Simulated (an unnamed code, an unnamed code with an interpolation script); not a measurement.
```
! title: G0W0 band structure of AlPO4 (P2_1)
! method: DFT, LDA, plane waves, PAW (and 3 further levels or steps)
! program: the unnamed code and the unnamed code with an interpolation script 0.2.0
! settings of one run: cutoff 420 eV, 4×2×4 k-mesh, smearing width 0.02 eV, default PAW, PAW set soft 2
! notes: The cell and positions are those that the Materials Project relaxed with its own functionals (PBE, PBE+U or r2SCAN), kept fixed. At the band edge the lightest electron mass is 0.57 m_e at the start and 0.51 m_e in G0W0; the G0W0 masses rest on corrections from the 4×2×4 mesh alone and are rough. Bands and cutoff are finite, so the gap is not at the basis limit. The miss can reach some tenths of an eV and take either sign; the mesh is an error of its own. Above the frozen window of the model the interpolated levels need not meet the computed ones, even at points of the mesh. The 4×2×4 mesh is coarse for this cell (its supercell is 17 Å along the shortest edge). [rest of the remark cut]
! LDA gap: 5.48 eV
! G0W0 gap over the zone: 8.87 eV, direct
! least direct G0W0 gap, in the model: 8.87 eV
! GW settings: 4×2×4 mesh, 1357 empty bands, screening to 220 eV
! known limits: not at the basis limit; coarse k mesh
CELL_PARAMETERS angstrom
4.98195 0.00000 0.00000
0.00000 8.27129 0.00000
-2.41965 0.00000 4.44520
ATOMIC_POSITIONS crystal
Al 0.42047 0.93213 0.65458
Al 0.57953 0.43213 0.34542
P 0.25200 0.55839 0.68962
P 0.74800 0.05839 0.31038
O 0.43450 0.44585 0.59603
O 0.56550 0.94585 0.40397
O 0.91247 0.54428 0.47058
O 0.08753 0.04428 0.52942
O 0.35094 0.73169 0.69077
O 0.64906 0.23169 0.30923
O 0.69123 0.01096 0.99725
O 0.30877 0.51096 0.00275
```

```
! title: From a coarse GW mesh to bands everywhere: MgH2 (Pbcn)
! method: DFT, LDA, plane waves, PAW (and 3 further levels or steps)
! program: the unnamed code and the unnamed code with an interpolation script 0.2.0
! settings of one run: cutoff 420 eV, 4×4×4 k-mesh, smearing width 0.02 eV, default PAW, PAW set soft 2
! notes: The cell and positions are those that the Materials Project relaxed with its own functionals (PBE, PBE+U or r2SCAN), kept fixed. At the band edge the lightest electron mass is 0.4 m_e at the start and 0.45 m_e in G0W0; the G0W0 masses rest on corrections from the 4×4×4 mesh alone and are rough. Bands and cutoff are finite, so the gap is not at the basis limit. The miss can reach some tenths of an eV and take either sign; the mesh is an error of its own. Above the frozen window of the model the interpolated levels need not meet the computed ones, even at points of the mesh.
! LDA gap: 3.28 eV
! G0W0 gap over the zone: 5.46 eV, indirect
! least direct G0W0 gap, in the model: 5.57 eV
! GW settings: 4×4×4 mesh, 876 empty bands, screening to 220 eV
! known limits: not at the basis limit
CELL_PARAMETERS angstrom
4.47907 0.00000 0.00000
0.00000 5.39262 0.00000
0.00000 0.00000 4.89550
ATOMIC_POSITIONS crystal
Mg 0.50000 0.83153 0.75000
Mg 0.00000 0.66847 0.25000
Mg 0.50000 0.16847 0.25000
Mg 0.00000 0.33153 0.75000
H 0.72769 0.89107 0.41981
H 0.22769 0.60893 0.58019
H 0.77231 0.60893 0.91981
H 0.27231 0.89107 0.08019
H 0.72769 0.10893 0.91981
H 0.22769 0.39107 0.08019
H 0.77231 0.39107 0.41981
H 0.27231 0.10893 0.58019
```

Measured cost of this study's runs, whether or not they are used above (unnamed code, LDA, 12 atoms, cutoff 420 eV), all on 1 × NVIDIA GB200 (shared by up to 2 runs) with 16 threads of Arm Neoverse V2, shared host:

| run | formula | k-mesh | empty bands | screening cutoff | frequencies | wall time |
| --- | --- | --- | --- | --- | --- | --- |
| SCF and bands | MgH2 | 4×4×4 | – | – | – | 3.3 s |
| SCF and Wannier overlaps | MgH2 | 4×4×4 | – | – | – | 11 s |
| G0W0 | MgH2 | 4×4×4 | 876 | 220 eV | contour deformation | 65 s |
| SCF and bands | AlPO4 | 4×2×4 | – | – | – | 4.3 s |
| SCF and Wannier overlaps | AlPO4 | 4×2×4 | – | – | – | 11 s |
| G0W0 | AlPO4 | 4×2×4 | 1357 | 220 eV | contour deformation | 6.3 min |

[Paths, hosts, dates, memory and timing lines, banners, echoed tables and standing remarks are left out of the program output.]

[Logs are printed without paths, hosts, clocks, repeated set-up lines and the standing remarks that a program may print on its own settings, such as how far it seeks lower states.]

[Runs of the session that timed out or met a known fault of the program may be left out.]

[Hosts, paths, dates, database ids (printed as entryN), source tags and the programs' standing remarks are cut or masked in the printed files.]
